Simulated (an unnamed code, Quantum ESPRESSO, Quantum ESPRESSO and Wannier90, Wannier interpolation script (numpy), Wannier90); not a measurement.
# CdAu: intrinsic spin Hall effect

How well does CdAu turn a charge current into a spin current?

Program: Quantum ESPRESSO and Wannier90. Level of theory: PBE, plane waves, spinors with spin–orbit coupling; Wannier interpolation. Results are calculated unless marked as measured.

## (1) Set-up

Symmetry: P-6m2, No. 187, hexagonal system. The conventional cell has a = 3.090 Å, b = 3.090 Å, c = 4.601 Å, α = 90.00°, β = 90.00°, γ = 120.00°. Cd has 6 Au at 2.91 Å and 6 Cd at 3.09 Å nearest. Nearest to Au lie 6 Cd at 2.91 Å and 6 Au at 3.09 Å. Farther neighbours are not listed.

As a file:

```cif
data_structure
_symmetry_space_group_name_H-M 'P 1'
_symmetry_Int_Tables_number 1
_cell_length_a 3.0903
_cell_length_b 3.0903
_cell_length_c 4.6013
_cell_angle_alpha 90.000
_cell_angle_beta 90.000
_cell_angle_gamma 120.000
_cell_volume 38.06
loop_
_atom_site_label
_atom_site_type_symbol
_atom_site_fract_x
_atom_site_fract_y
_atom_site_fract_z
_atom_site_occupancy
Cd1 Cd 0.00000 0.00000 0.00000 1
Au2 Au 0.33333 0.66667 0.50000 1
```

The cell is taken from the Materials Project. The cell comes from a database of computed structures and need not be a phase that has been made.

## (2) The state with spin–orbit coupling

A spin Hall current needs spin–orbit coupling here, so the states are spinors from the start. The run fixes the density and the energy scale for the windows of the Wannier step.

File scf.in:

```
&control
  calculation = 'scf', prefix = 'w', outdir = './tmp', pseudo_dir = './pseudo'
/
&system
  ibrav = 0, nat = 2, ntyp = 2
  ecutwfc = 87
  occupations = 'smearing', smearing = 'fd', degauss = 0.003675
  nbnd = 55
  noncolin = .true., lspinorb = .true.
/
&electrons
  conv_thr = 1e-09, mixing_beta = 0.4, mixing_mode = 'plain', electron_maxstep = 100
/
CELL_PARAMETERS angstrom
 3.09033208 0.00000000 0.00000000
 -1.54516604 2.67630608 0.00000000
 0.00000000 0.00000000 4.60128205
ATOMIC_SPECIES
 Cd 1.0 Cd.upf
 Au 1.0 Au.upf
ATOMIC_POSITIONS crystal
 Cd 0.00000000 0.00000000 0.00000000
 Au 0.33333333 0.66666667 0.50000000
K_POINTS automatic
 8 8 5 0 0 0
```

Run with:

```console
$ OMP_NUM_THREADS=1 mpirun -n 4 pw.x -nk 4 -in scf.in > scf.out
```

Log:

```text
[excerpt: banner, timings and solver notes left out]
Program PWSCF v.7.5 starts
     bravais-lattice index     =            0
     lattice parameter (alat)  =       5.8399  a.u.
     unit-cell volume          =     256.8126 (a.u.)^3
     number of atoms/cell      =            2
     number of atomic types    =            2
     number of electrons       =        39.00
     number of Kohn-Sham states=           55
     kinetic-energy cutoff     =      87.0000  Ry
     charge density cutoff     =     348.0000  Ry
     scf convergence threshold =      1.0E-09
     mixing beta               =       0.4000
     number of iterations used =            8  plain     mixing
     Exchange-correlation= PBE
                           (   1   4   3   4   0   0   0)
     Non magnetic calculation with spin-orbit
     celldm(1)=   5.839881  celldm(2)=   0.000000  celldm(3)=   0.000000
     celldm(4)=   0.000000  celldm(5)=   0.000000  celldm(6)=   0.000000
     crystal axes: (cart. coord. in units of alat)
               a(1) = (   1.000000   0.000000   0.000000 )
               a(2) = (  -0.500000   0.866025   0.000000 )
               a(3) = (   0.000000   0.000000   1.488928 )
     reciprocal axes: (cart. coord. in units 2 pi/alat)
               b(1) = (  1.000000  0.577350 -0.000000 )
               b(2) = (  0.000000  1.154701  0.000000 )
               b(3) = (  0.000000 -0.000000  0.671624 )
     PseudoPot. # 1 for Cd read from file:
     ./pseudo/Cd.upf
     Pseudo is Norm-conserving + core correction, Zval = 20.0
     Generated using ONCVPSP code by D. R. Hamann
     PseudoPot. # 2 for Au read from file:
     ./pseudo/Au.upf
     Pseudo is Norm-conserving + core correction, Zval = 19.0
     Generated using ONCVPSP code by D. R. Hamann
     atomic species   valence    mass     pseudopotential
     Cd               20.00     1.00000     Cd( 1.00)
     Au               19.00     1.00000     Au( 1.00)
     12 Sym. Ops. (no inversion) found
   Cartesian axes
     site n.     atom                  positions (alat units)
         1        Cd     tau(   1) = (   0.0000000   0.0000000   0.0000000  )
         2        Au     tau(   2) = (  -0.0000000   0.5773503   0.7444640  )
     number of k points=    30  Fermi-Dirac smearing, width (Ry)=  0.0037
                       cart. coord. in units 2pi/alat
        k(    1) = (   0.0000000   0.0000000   0.0000000), wk =   0.0031250
        k(    2) = (   0.0000000   0.0000000   0.1343248), wk =   0.0062500
[... cut ...]
   -44.5558 -44.5556 -44.5109 -44.5108 -35.0341 -35.0339 -34.9732 -34.9724
     8.1534   8.1784   8.2747   8.3099   8.6587   8.8012   8.9536   8.9815
     9.0350   9.1197  12.1890  12.3132  12.5101  12.6914  13.2481  13.4490
    13.8192  13.8373  13.9693  14.1436  17.2858  17.3003  17.4586  17.5501
    19.8503  19.9003  23.8167  24.1258  24.7016  24.8352  25.1891  25.2968
    26.6867  26.7032  27.8025  27.8703  28.8995  28.9989  36.7777
          k = 0.2500 0.5774 0.1343 (  3500 PWs)   bands (ev):
   -87.8358 -87.8358 -85.2517 -85.2517 -51.5159 -51.5158 -50.3556 -50.3556
   -44.5558 -44.5556 -44.5109 -44.5108 -35.0341 -35.0338 -34.9730 -34.9724
     8.1558   8.2286   8.2406   8.2904   8.7004   8.7963   8.9674   8.9882
     9.0659   9.1263  12.1727  12.3052  12.4586  12.5656  13.2663  13.4961
    13.8221  13.8471  13.9582  14.0791  17.4301  17.4833  17.8838  17.9253
    20.2919  20.3575  21.7305  21.8351  22.9832  23.0486  25.4537  25.5735
    28.0713  28.3495  28.9683  29.1794  30.9833  31.0281  36.8625
          k = 0.2500 0.5774 0.2686 (  3518 PWs)   bands (ev):
   -87.8358 -87.8358 -85.2518 -85.2518 -51.5159 -51.5158 -50.3557 -50.3557
   -44.5558 -44.5556 -44.5111 -44.5109 -35.0340 -35.0338 -34.9728 -34.9725
     8.1426   8.2031   8.2752   8.2998   8.7276   8.8351   8.9755   9.0133
     9.1235   9.1362  12.1471  12.2426  12.2967  12.3786  13.2610  13.3383
    13.8072  13.9594  14.1732  14.2551  17.7221  17.8215  18.9454  19.1052
    19.5974  19.8132  20.8307  21.0160  21.6780  21.7449  23.5876  23.7756
    31.0332  31.3579  31.6072  31.8593  33.7770  33.8674  36.0704
     the Fermi energy is    17.6435 ev
!    total energy              =    -646.03136869 Ry
     estimated scf accuracy    <          3.5E-10 Ry
     smearing contrib. (-TS)   =      -0.00041598 Ry
     internal energy E=F+TS    =    -646.03095271 Ry
     The total energy is F=E-TS. E is the sum of the following terms:
     one-electron contribution =    -258.70230283 Ry
     hartree contribution      =     146.83957772 Ry
     xc contribution           =     -99.15330957 Ry
     ewald contribution        =    -435.01491802 Ry
     convergence has been achieved in   9 iterations
     XML data file, charge density, pseudopotentials, collected wavefunctions
     Called by init_run:
     Called by electrons:
     Called by c_bands:
     Called by *egterg:
     Called by h_psi:
                                        0.00s GPU  (     323 calls)
     General routines
     Parallel routines
=------------------------------------------------------------------------------=
   JOB DONE.
=------------------------------------------------------------------------------=
=------------------------------------------------------------------------------=
   JOB DONE.
=------------------------------------------------------------------------------=
```

The job ended after 26 s (4 MPI ranks of Intel Xeon 6975P-C (Granite Rapids), shared host; 1.7 min of CPU time).

This step gave:

| Item | Value |
| --- | --- |
| Fermi energy | 17.64 eV |

The run, held to time reversal, converged; its Fermi energy lies at 17.64 eV on this program's zero.

## (3) States along a path

A path that lies mostly off the mesh serves as the test of the interpolation.

File bands.in:

```
&control
  calculation = 'bands', prefix = 'w', outdir = './tmp', pseudo_dir = './pseudo', verbosity = 'low'
/
&system
  ibrav = 0, nat = 2, ntyp = 2
  ecutwfc = 87
  occupations = 'smearing', smearing = 'fd', degauss = 0.003675
  nbnd = 55
  noncolin = .true., lspinorb = .true.
/
&electrons
  conv_thr = 1e-09, mixing_beta = 0.4, mixing_mode = 'plain', electron_maxstep = 100, diago_full_acc = .true.
/
CELL_PARAMETERS angstrom
 3.09033208 0.00000000 0.00000000
 -1.54516604 2.67630608 0.00000000
 0.00000000 0.00000000 4.60128205
ATOMIC_SPECIES
 Cd 1.0 Cd.upf
 Au 1.0 Au.upf
ATOMIC_POSITIONS crystal
 Cd 0.00000000 0.00000000 0.00000000
 Au 0.33333333 0.66666667 0.50000000
K_POINTS crystal_b
6
 0.00000000 0.00000000 0.00000000 10
 0.50000000 0.00000000 0.00000000 10
 0.33333333 0.33333333 0.00000000 10
 0.00000000 0.00000000 0.00000000 10
 0.00000000 0.00000000 0.50000000 10
 0.50000000 0.00000000 0.50000000 10
```

Run with:

```console
$ OMP_NUM_THREADS=1 mpirun -n 4 pw.x -nk 4 -in bands.in > bands.out
```

Log:

```text
[excerpt: banner, timings and solver notes left out]
[banner, memory and clock lines left out]
     bravais-lattice index     =            0
     lattice parameter (alat)  =       5.8399  a.u.
     unit-cell volume          =     256.8126 (a.u.)^3
     number of atoms/cell      =            2
     number of atomic types    =            2
     number of electrons       =        39.00
     number of Kohn-Sham states=           55
     kinetic-energy cutoff     =      87.0000  Ry
     charge density cutoff     =     348.0000  Ry
     Exchange-correlation= PBE
[...]
-87.8361 -87.8361 -85.2523 -85.2523 -51.5147 -51.5147 -50.3550 -50.3550
   -44.5548 -44.5548 -44.5095 -44.5095 -35.0381 -35.0381 -34.9606 -34.9606
     7.9441   7.9441   8.0569   8.0569   8.8230   8.8230   9.1098   9.1098
     9.5269   9.5269  11.7043  11.7043  12.0224  12.0224  13.5415  13.5415
    14.2897  14.2897  15.2455  15.2455  16.1507  16.1507  17.1925  17.1925
    19.1219  19.1219  19.6628  19.6628  27.8043  27.8043  28.2304  28.2304
    29.8089  29.8089  30.5178  30.5178  31.5272  31.5272  32.0810
     XML data file, pseudopotentials, collected wavefunctions
                                        0.00s GPU  (     533 calls)
                                        0.00s GPU  (     533 calls)
```

The job ended after 40 s (4 MPI ranks; 2.6 min of CPU time).

## (4) Non-self-consistent run

This interface needs every point of a uniform mesh, without symmetry, and many empty states for the outer window.

File nscf.in:

```
&control
  calculation = 'nscf', prefix = 'w', outdir = './tmp', pseudo_dir = './pseudo', verbosity = 'low'
/
&system
  ibrav = 0, nat = 2, ntyp = 2
  ecutwfc = 87
  occupations = 'smearing', smearing = 'fd', degauss = 0.003675
  nbnd = 90
  noncolin = .true., lspinorb = .true.
  nosym = .true., noinv = .true.
/
&electrons
  conv_thr = 1e-09, mixing_beta = 0.4, mixing_mode = 'plain', electron_maxstep = 100, diago_full_acc = .true.
/
CELL_PARAMETERS angstrom
 3.09033208 0.00000000 0.00000000
 -1.54516604 2.67630608 0.00000000
 0.00000000 0.00000000 4.60128205
ATOMIC_SPECIES
 Cd 1.0 Cd.upf
 Au 1.0 Au.upf
ATOMIC_POSITIONS crystal
 Cd 0.00000000 0.00000000 0.00000000
 Au 0.33333333 0.66666667 0.50000000
K_POINTS crystal
75
 0.0000000000 0.0000000000 0.0000000000 0.01333333
 0.0000000000 0.0000000000 0.3333333333 0.01333333
 0.0000000000 0.0000000000 0.6666666667 0.01333333
 ... (the rest of the uniform mesh)
```

Run with:

```console
$ OMP_NUM_THREADS=1 mpirun -n 4 pw.x -nk 4 -in nscf.in > nscf.out
```

Log:

```text
[excerpt: banner, timings and solver notes left out]
[banner, memory and clock lines left out]
     bravais-lattice index     =            0
     lattice parameter (alat)  =       5.8399  a.u.
     unit-cell volume          =     256.8126 (a.u.)^3
     number of atoms/cell      =            2
     number of atomic types    =            2
     number of electrons       =        39.00
     number of Kohn-Sham states=           90
     kinetic-energy cutoff     =      87.0000  Ry
     charge density cutoff     =     348.0000  Ry
[...]
35.9727  36.1823  36.6802  36.8260  38.8322  38.9393  39.6713  39.7773
    42.0734  42.3839  43.0426  43.2136  44.1522  44.1762  44.3016  44.3387
    46.6026  46.6271  48.3185  48.4174  49.1612  49.3537  49.9633  49.9966
    50.2338  50.5259  51.7893  51.8439  52.6008  52.7854  53.9228  54.1551
    54.5300  54.5859
     the Fermi energy is    17.3734 ev
     (compare with:    17.6435 eV, computed in scf)
     XML data file, pseudopotentials, collected wavefunctions
                                        0.00s GPU  (     986 calls)
                                        0.00s GPU  (     986 calls)
```

Elapsed: 1.9 min, on 4 MPI ranks; 7.4 min of CPU time.

## (5) The interface to Wannier90

Overlaps between neighbouring points give spreads and the position operator; the spin matrices serve the spin current.

File pw2wan.in:

```
&inputpp
  outdir = './tmp', prefix = 'w', seedname = 'w'
  write_mmn = .true., write_amn = .true., write_spn = .true., spn_formatted = .true.
/
```

Run with:

```console
$ OMP_NUM_THREADS=1 mpirun -n 4 pw2wannier90.x -in pw2wan.in > pw2wannier90.out
```

Log:

```text
[excerpt: banner, timings and solver notes left out]
[banner, memory and clock lines left out]
     Reading nscf_save data
     ./tmp/w.save/
     IMPORTANT: XC functional enforced from input :
     Exchange-correlation= PBE
                           (   1   4   3   4   0   0   0)
     Any further DFT definition will be discarded
     Please, verify this is what you really want
     Reading collected, re-writing distributed wavefunctions
      Spin CASE ( non-collinear )
  Wannier mode is: standalone
  -----------------
  *** Reading nnkp
  -----------------
[...]
0.000000    0.000000    0.000000  1  1  1    1.000000
[... cut ...]
  *** Compute  A projections
  Number of local k points =       75
  AMN calculated
  ---------------
  *** Compute  M
  ---------------
  Number of local k points =       75
  MMN calculated
  ------------------
  *** Compute  Spin
  ------------------
  Number of local k points =       75
  SPIN calculated
  *** Orbital terms are not computed
  *** SHC terms are not computed
  ----------------
  *** Write bands
  ----------------
  *** Plot info is not printed
  *** Parity info is not printed
  ------------
  *** Stop pp
  ------------
     Internal routines:
     Internal routines:
```

The job ended after 21 s (4 MPI ranks).

## (6) Wannier90

Wannier90 first disentangles the subspace, then fixes the gauge.

File w.win:

```
num_wann = 36
num_bands = 74
exclude_bands = 1-16
dis_win_max = 52.72
dis_froz_max = 20.64
dis_num_iter = 200
dis_conv_tol = 1e-7
dis_mix_ratio = 0.8
num_iter = 200
conv_tol = 1e-6
conv_window = 4
num_print_cycles = 50
guiding_centres = true
spinors = true
spn_formatted = true
write_u_matrices = true
begin projections
f=0.000000,0.000000,0.000000:s;p;d
f=0.333333,0.666667,0.500000:s;p;d
end projections
begin unit_cell_cart
ang
 3.09033208 0.00000000 0.00000000
 -1.54516604 2.67630608 0.00000000
 0.00000000 0.00000000 4.60128205
end unit_cell_cart
begin atoms_frac
Cd 0.00000000 0.00000000 0.00000000
Au 0.33333333 0.66666667 0.50000000
end atoms_frac
mp_grid = 5 5 3
begin kpoints
 0.0000000000 0.0000000000 0.0000000000
 0.0000000000 0.0000000000 0.3333333333
 0.0000000000 0.0000000000 0.6666666667
 ... (the rest of the uniform mesh)
end kpoints
```

Run with:

```console
$ OMP_NUM_THREADS=1 mpirun -n 4 wannier90.x w > wannier90.out
```

Log:

```text
[excerpt: banners, tables of k-points and intermediate centres left out]
                                    SYSTEM
                                    ------
                              Lattice Vectors (Ang)
                    a_1     3.090332   0.000000   0.000000
                    a_2    -1.545166   2.676306   0.000000
                    a_3     0.000000   0.000000   4.601282
                   Unit Cell Volume:      38.05571  (Ang^3)
                        Reciprocal-Space Vectors (Ang^-1)
                    b_1     2.033175   1.173854  -0.000000
                    b_2     0.000000   2.347708   0.000000
                    b_3     0.000000  -0.000000   1.365529
 *----------------------------------------------------------------------------*
 |   Site       Fractional Coordinate          Cartesian Coordinate (Ang)     |
 +----------------------------------------------------------------------------+
 | cd   1   0.00000   0.00000   0.00000   |    0.00000   0.00000   0.00000    |
 | au   1   0.33333   0.66667   0.50000   |   -0.00000   1.78420   2.30064    |
 *----------------------------------------------------------------------------*
                                ------------
                                K-POINT GRID
                                ------------
             Grid size =  5 x  5 x  3      Total points =   75
 *---------------------------------- MAIN ------------------------------------*
 |  Number of Wannier Functions               :                36             |
 |  Number of Objective Wannier Functions     :                36             |
 |  Number of input Bloch states              :                74             |
[... cut ...]
  WF centre and spread    4  ( -0.001796,  0.056529,  0.554036 )     1.09451043
  WF centre and spread    5  ( -0.683200,  0.345002, -0.020704 )     1.05867369
  WF centre and spread    6  ( -0.683244,  0.345660, -0.018011 )     1.05882417
  WF centre and spread    7  (  0.020250, -0.779428,  0.015199 )     1.09581657
  WF centre and spread    8  (  0.020350, -0.778688,  0.014774 )     1.09520010
  WF centre and spread    9  ( -0.001821,  0.003058, -0.538419 )     1.07199339
  WF centre and spread   10  ( -0.001959,  0.002952, -0.540659 )     1.07589508
  WF centre and spread   11  (  0.001472,  0.004945,  0.008203 )     0.53174345
  WF centre and spread   12  (  0.001597,  0.004910,  0.006988 )     0.53159175
  WF centre and spread   13  (  0.000050, -0.043153,  0.012789 )     0.54134959
  WF centre and spread   14  (  0.000046, -0.039256,  0.010473 )     0.53917696
  WF centre and spread   15  (  0.027609,  0.205656, -0.011634 )     0.69551818
  WF centre and spread   16  (  0.027471,  0.206252, -0.010391 )     0.69611135
  WF centre and spread   17  ( -0.056002, -0.118270,  0.000732 )     0.63224440
  WF centre and spread   18  ( -0.055938, -0.118411,  0.000766 )     0.63240125
  WF centre and spread   19  (  0.050369,  1.205568,  2.442992 )     1.03945720
  WF centre and spread   20  (  0.050526,  1.205907,  2.156212 )     1.03990529
  WF centre and spread   21  (  0.019797,  1.455920,  1.764000 )     1.06503740
  WF centre and spread   22  (  0.019695,  1.454047,  2.836433 )     1.06485475
  WF centre and spread   23  ( -0.713464,  1.701636,  2.318388 )     1.12825747
  WF centre and spread   24  ( -0.713426,  1.701709,  2.282398 )     1.12821825
  WF centre and spread   25  ( -0.036357,  2.371521,  2.556892 )     1.06160526
  WF centre and spread   26  ( -0.036742,  2.372269,  2.046389 )     1.06145660
  WF centre and spread   27  (  0.007654,  1.731043,  2.919440 )     1.05634679
  WF centre and spread   28  (  0.007265,  1.733265,  1.682054 )     1.05626227
  WF centre and spread   29  ( -0.005192,  1.775364,  2.285823 )     0.80153587
  WF centre and spread   30  ( -0.005086,  1.775367,  2.316299 )     0.80159573
  WF centre and spread   31  ( -0.023416,  2.201847,  1.809807 )     1.06013015
  WF centre and spread   32  ( -0.022883,  2.200252,  2.792742 )     1.06042467
  WF centre and spread   33  (  0.709506,  1.805033,  2.307413 )     1.12237471
  WF centre and spread   34  (  0.709508,  1.805220,  2.293032 )     1.12237318
  WF centre and spread   35  ( -0.008832,  1.810183,  2.300519 )     0.78980580
  WF centre and spread   36  ( -0.008791,  1.810045,  2.300748 )     0.78979612
  Sum of centres and spreads (  0.002007, 32.111490, 41.413051 )    33.83756729
         Spreads (Ang^2)       Omega I      =    26.530775906
        ================       Omega D      =     0.015537476
                               Omega OD     =     7.291254081
    Final Spread (Ang^2)       Omega Total  =    33.837567463
 Writing checkpoint file w.chk... done
 *---------------------------------------------------------------------------*
 |                               PLOTTING                                    |
 *---------------------------------------------------------------------------*
 *===========================================================================*
 *===========================================================================*
 All done: wannier90 exiting
```

Read from the output:

```
gauge-invariant spread : 26.53 Å²
diagonal spread        : 0.01554 Å²
off-diagonal spread    : 7.291 Å²
total spread           : 33.84 Å²
```

[end of part 1 of 2]

[Logs and program files are shortened in this print: banners, set-up blocks, solver, clock and traceback lines can be left out without a mark of their own.]

[Logs are printed without paths, hosts, clocks, repeated set-up lines and the standing remarks that a program may print on its own settings, such as how far it seeks lower states.]

[Hosts, paths, dates, database ids (printed as entryN), source tags and the programs' standing remarks are cut or masked in the printed files.]

[Where a cell is said to come from a database of computed structures, the database is the Materials Project.]

[Lattice constants of own cells that a recipe calls measured were typed without a cited source.]
